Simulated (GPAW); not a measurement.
## Ge K-edge XANES of Ca3GeO (Pm-3m)

Aim: the dependence of the Ge K near-edge features of Ca3GeO (Pm-3m) on volume.

Program: GPAW 26.7.0. Level of theory: X-ray absorption from dipole matrix elements to empty bands, plane-wave PAW LDA. Results are calculated unless marked as measured.

### 1. The starting structure

Symmetry: Pm-3m, No. 221, cubic system. Conventional cell: a = 4.728 Å, b = 4.728 Å, c = 4.728 Å, α = 90.00°, β = 90.00°, γ = 90.00°. Nearest to Ge lie 12 Ca at 3.34 Å. Nearest to Ca lie 2 O at 2.36 Å. O has 6 Ca at 2.36 Å nearest. Farther neighbours and most contacts between anions are not listed.

As a file:

```cif
data_structure
_symmetry_space_group_name_H-M 'P 1'
_symmetry_Int_Tables_number 1
_cell_length_a 4.7280
_cell_length_b 4.7280
_cell_length_c 4.7280
_cell_angle_alpha 90.000
_cell_angle_beta 90.000
_cell_angle_gamma 90.000
_cell_volume 105.69
loop_
_atom_site_label
_atom_site_type_symbol
_atom_site_fract_x
_atom_site_fract_y
_atom_site_fract_z
_atom_site_occupancy
Ge1 Ge 0.00000 0.00000 0.00000 1
Ca2 Ca 0.50000 0.00000 0.50000 1
Ca3 Ca 0.00000 0.50000 0.50000 1
Ca4 Ca 0.50000 0.50000 0.00000 1
O5 O 0.50000 0.50000 0.50000 1
```

### 2. The field without a hole

A plain self-consistent run shows whether there is a gap, which decides the set-up of the core-hole run.

Input file scf.py:

```python
import numpy as np
from ase import Atoms
from ase.parallel import parprint, paropen
from gpaw import GPAW, PW, FermiDirac, Mixer, MixerDif, setup_paths
from gpaw.test import gen
setup_paths.insert(0, '.')
gen('Ge', name='nch1s', xcname='LDA', corehole=(1, 0, 0), write_xml=True)
from gpaw.mpi import world
world.barrier()

atoms = Atoms('GeCa3O',
    cell=[[4.728, 0, 0],
     [0, 4.728, 0],
     [0, 0, 4.728]],
    scaled_positions=[[0, 0, 0],
     [0.5, 0, 0.5],
     [0, 0.5, 0.5],
     [0.5, 0.5, 0],
     [0.5, 0.5, 0.5]],
    pbc=True)
atoms.calc = calc = GPAW(legacy_gpaw=True, mode=PW(500), xc='LDA', setups={0: 'nch1s'},
    kpts={'size': (5, 5, 5), 'gamma': True}, occupations=FermiDirac(0.05),
    charge=0, mixer=Mixer(0.1, 5, 50), maxiter=150,
    convergence={'density': 0.0001}, txt='scf.txt')
energy = atoms.get_potential_energy() + calc.get_reference_energy()
ef = calc.get_fermi_level()
out = dict(energy=energy, fermi=ef, forces=atoms.get_forces().tolist())
parprint(f'all-electron energy {energy:.4f} eV, Fermi level {ef:.4f} eV')
ev = np.array([[calc.get_eigenvalues(k, s) for k in range(len(calc.get_ibz_k_points()))] for s in range(calc.get_number_of_spins())])
out['homo'], out['lumo'], out['counts'] = ev[ev < ef].max(), ev[ev > ef].min(), sorted(set((ev < ef).sum((0, 2)).tolist()))
out['filled'] = (ev[:, 0] < ef).sum(1).tolist()
import json
with paropen('out.json', 'w') as f:
    json.dump(out, f)
```

Run with:

```console
OMP_NUM_THREADS=1 mpirun -n 2 gpaw python scf.py
```

Numbers of over 12 decimals in the logs are rounded to 6 here.

Output:

```text
Input parameters:
  convergence: {density: 0.0001}
  kpts: {gamma: True,
         size: (5, 5, 5)}
  maxiter: 150
  mixer: {backend: pulay,
          beta: 0.1,
          method: separate,
          nmaxold: 5,
          weight: 50}
  mode: {ecut: 500.0,
         name: pw}
  occupations: {fixmagmom: False,
                name: fermi-dirac,
                width: 0.05}
  setups: {0: nch1s}

Initialize ...

[... PAW data sets ...]

Reference energy: -114444.964349  # eV

Spin-paired calculation

[... convergence settings ...]
Symmetries present (total): 48
  [... symmetry matrices ...]

125 k-points: 5 x 5 x 5 Monkhorst-Pack grid
10 k-points in the irreducible part of the Brillouin zone
       k-points in crystal coordinates                weights
   0:     0.00000000    0.00000000    0.00000000          1/125
   1:     0.20000000    0.00000000    0.00000000          6/125
   2:     0.20000000    0.20000000    0.00000000         12/125
   3:     0.20000000    0.20000000    0.20000000          8/125
   4:     0.40000000    0.00000000    0.00000000          6/125
   5:     0.40000000    0.20000000    0.00000000         24/125
   6:     0.40000000    0.20000000    0.20000000         24/125
   7:     0.40000000    0.40000000    0.00000000         12/125
   8:     0.40000000    0.40000000    0.20000000         24/125
   9:     0.40000000    0.40000000    0.40000000          8/125

Wave functions: Plane wave expansion
  Cutoff energy: 500.000 eV
  Number of coefficients (min, max): 2668, 2721
  Pulay-stress correction: 0.000000 eV/Ang^3 (de/decut=0.000000)
  Using FFTW library
  Wavefunction extrapolation:
    Improved wavefunction reuse through dual PAW basis

Occupation numbers: Fermi-Dirac:
  width: 0.0500  # eV

Eigensolver
   Davidson(niter=2)

Densities:
  Coarse grid: 25*25*25 grid
  Fine grid: 50*50*50 grid
  Total Charge: 0.000000

Density mixing:
  Method: separate
  Backend: pulay
  Linear mixing parameter: 0.1
  old densities: 5
  Width of damping distribution: 1.1
  Damping of long wavelength oscillations: 50

[... Hamiltonian set-up ...]
Number of atoms: 5
Number of atomic orbitals: 23
Number of bands in calculation: 23
Number of valence electrons: 40
Bands to converge: occupied

... initialized

Initializing position-dependent things.

Density initialized from atomic densities
Creating initial wave functions:
  23 bands from LCAO basis set

Positions:
   0 Ge     0.000000    0.000000    0.000000    ( 0.0000,  0.0000,  0.0000)
   1 Ca     2.364000    0.000000    2.364000    ( 0.0000,  0.0000,  0.0000)
   2 Ca     0.000000    2.364000    2.364000    ( 0.0000,  0.0000,  0.0000)
   3 Ca     2.364000    2.364000    0.000000    ( 0.0000,  0.0000,  0.0000)
   4 O      2.364000    2.364000    2.364000    ( 0.0000,  0.0000,  0.0000)

Unit cell:
           periodic     x           y           z      points  spacing
  1. axis:    yes    4.728000    0.000000    0.000000    25     0.1891
  2. axis:    yes    0.000000    4.728000    0.000000    25     0.1891
  3. axis:    yes    0.000000    0.000000    4.728000    25     0.1891

  Lengths:   4.728000   4.728000   4.728000
  Angles:   90.000000  90.000000  90.000000

Effective grid spacing dv^(1/3) = 0.1891

iter:   1   -26.851458
iter:   2   -26.404453   -0.47  -1.07
iter:   3   -26.026395   -0.73  -1.21
iter:   4   -26.064163   -1.44  -1.41
iter:   5   -26.058294   -2.23  -1.53
iter:   6   -26.058078c  -2.18  -2.15
iter:   7   -26.060314c  -3.14  -2.54
iter:   8   -26.056097c  -3.55  -2.46
iter:   9   -26.053739c  -3.54  -2.67
iter:  10   -26.053834c  -4.37  -3.06
iter:  11   -26.053854c  -4.73  -3.12
iter:  12   -26.053909c  -4.52  -3.48
iter:  13   -26.053872c  -5.36  -3.32
iter:  14   -26.053850c  -5.65  -3.55
iter:  15   -26.053836c  -5.44  -3.73
iter:  16   -26.053837c  -6.15  -4.37c
iter:  17   -26.053837c  -6.65  -4.40c
iter:  18   -26.053837c  -6.79  -4.44c
iter:  19   -26.053837c  -7.31  -4.28c
iter:  20   -26.053838c  -6.79  -4.59c
iter:  21   -26.053837c  -7.24  -4.50c
iter:  22   -26.053837c  -7.92c -4.82c

Converged after 22 iterations.

Dipole moment: (-0.000000, -0.000000, -0.000000) |e|*Ang

Energy contributions relative to reference atoms: (reference = -114444.964349)

Kinetic:        +14.952524
Potential:       -5.171621
External:        +0.000000
XC:             -33.962328
Entropy (-ST):   -0.002741
Local:           -1.871041
SIC:             +0.000000
--------------------------
Free energy:    -26.055207
Extrapolated:   -26.053837

Showing only first 2 kpts
 Kpt  Band  Eigenvalues  Occupancy
  0    18      6.17190    1.55906
  0    19      6.24233    0.92731
  0    20      6.24233    0.92731
  0    21      6.24233    0.92731

  1    18      5.73864    1.99990
  1    19      5.73864    1.99990
  1    20      6.47352    0.01683
  1    21      6.97103    0.00000

Fermi level: 6.23505

No gap
No difference between direct/indirect transitions

Forces in eV/Ang:
  0 Ge    0.00000   -0.00000   -0.00000
  1 Ca   -0.00000    0.00000    0.00000
  2 Ca    0.00000    0.00000    0.00000
  3 Ca   -0.00000    0.00000    0.00000
  4 O     0.00000    0.00000    0.00000
Scalar-relativistic atomic LDA calculation for Ge (Germanium, Z=32)
Core hole in 1s state (1s occupation: 2.0)
600 radial gridpoints.
|------------------------------------------------|
|------------------------------------------------|
[... the atom generator's iteration count ...]

Energy contributions:
-------------------------
Kinetic:    +2131.696277
XC:           -76.507741
Potential:  -4150.554705
-------------------------
Total:      -2095.366170

state      eigenvalue         ekin         rmax
-----------------------------------------------
1s^2.0 :  -401.842866   515.090131        0.031
2s^2.0 :   -50.305902    98.964053        0.176
2p^6.0 :   -44.029760    96.564637        0.141
3s^2.0 :    -6.161413    22.614711        0.543
3p^6.0 :    -4.240727    20.252387        0.543
3d^10.0:    -1.086330    14.971427        0.502
4s^2.0 :    -0.438785     2.517022        1.731
4p^2.0 :    -0.148734     1.354017        2.197
-----------------------------------------------
(units: Bohr and Hartree)

Generating PAW setup
Kinetic energy of the core from tauc = 2147.271331
Cutoffs:
rc(s)=1.900
rc(p)=1.900
rc(d)=1.900
rc(vbar)=1.710
rc(comp)=1.900
rc(nct)=1.900

Kinetic energy of the core states: 2123.954199
Charge: 0.0
Core electrons: 28.0
Valence electrons: 4.0
Pseudo-core charge: 2.362372
Shape function alpha=2.770
Pseudo-electron charge 6.607509
state    eigenvalue         norm
--------------------------------
4s(2) :    -0.438785     1.111852
*s    :     0.561215
4p(2) :    -0.148734     1.010717
*p    :     0.851266
*d    :     0.000000
--------------------------------

Diagonalizing with gridspacing h=0.050

state   all-electron     PAW
-------------------------------
4s:      -0.438785    -0.439067
4p:      -0.148734    -0.148919
*d:                    0.033272
*f:                    0.068661
-------------------------------
all-electron energy -114471.0182 eV, Fermi level 6.2350 eV
```

The job ended after 10 s (2 MPI ranks of Intel Xeon 6975P-C (Granite Rapids), shared host; peak memory 0.2 GiB; 20 s of CPU time).

The mesh shows no gap, so the system is treated as a metal and the core electron is put at the Fermi level (neutral cell).

### 3. Reference energy of the supercell

The photon energy needs a difference of total energies, so the cell and mesh of the coming hole run are first run without a hole.

Changes to scf.py since step 2:

```diff
@@ -10,14 +10,19 @@
 
-atoms = Atoms('GeCa3O',
-    cell=[[4.728, 0, 0],
-     [0, 4.728, 0],
-     [0, 0, 4.728]],
+atoms = Atoms('Ge2Ca6O2',
+    cell=[[4.728, 0, 4.728],
+     [0, 4.728, 4.728],
+     [-4.728, 0, 4.728]],
     scaled_positions=[[0, 0, 0],
      [0.5, 0, 0.5],
+     [0.5, 0, 0],
+     [0, 0, 0.5],
+     [0, 0.5, 0],
+     [0.5, 0.5, 0.5],
      [0, 0.5, 0.5],
      [0.5, 0.5, 0],
-     [0.5, 0.5, 0.5]],
+     [0.25, 0.5, 0.75],
+     [0.75, 0.5, 0.25]],
     pbc=True)
 atoms.calc = calc = GPAW(legacy_gpaw=True, mode=PW(500), xc='LDA', setups={0: 'nch1s'},
-    kpts={'size': (5, 5, 5), 'gamma': True}, occupations=FermiDirac(0.05),
+    kpts={'size': (4, 4, 4), 'gamma': True}, occupations=FermiDirac(0.1),
     charge=0, mixer=Mixer(0.1, 5, 50), maxiter=150,
```

Output:

```text
Input parameters:
  convergence: {density: 0.0001}
  kpts: {gamma: True,
         size: (4, 4, 4)}
  maxiter: 150
  mixer: {backend: pulay,
          beta: 0.1,
          method: separate,
          nmaxold: 5,
          weight: 50}
  mode: {ecut: 500.0,
         name: pw}
  occupations: {fixmagmom: False,
                name: fermi-dirac,
                width: 0.1}
  setups: {0: nch1s}

Initialize ...

[...]
4s(2) :    -0.438785     1.111852
*s    :     0.561215
4p(2) :    -0.148734     1.010717
*p    :     0.851266
*d    :     0.000000
--------------------------------

Diagonalizing with gridspacing h=0.050

state   all-electron     PAW
-------------------------------
4s:      -0.438785    -0.439067
4p:      -0.148734    -0.148919
*d:                    0.033272
*f:                    0.068661
-------------------------------
all-electron energy -228942.0753 eV, Fermi level 6.2442 eV
[key lines of the parts left out:]
Converged after 24 iterations.
Dipole moment: (0.000000, -0.000000, -0.000000) |e|*Ang
Free energy:    -52.153490
Fermi level: 6.24419
```

Run time: 35 s. Hardware: 2 MPI ranks; peak memory 0.28 GiB.

Reference energy: -228942.075 eV with the cores included.

(Part 1 of 3 ends here.)

[Banner, clock and machine lines of the logs are left out without a mark of their own.]

[Logs are printed without paths, hosts, clocks, repeated set-up lines and the standing remarks that a program may print on its own settings, such as how far it seeks lower states.]

[Hosts, paths, dates, database ids (printed as entryN), source tags and the programs' standing remarks are cut or masked in the printed files.]

[Lists of maxima count a maximum above −3 eV only where it reaches 4 % of the highest in the window and stands out from its surroundings by 2 % of it (1.5 % where it reaches 55 %); shoulders and weaker maxima are passed over, and of the rest the first, up to two pre-edge ones and the few strongest are named.]
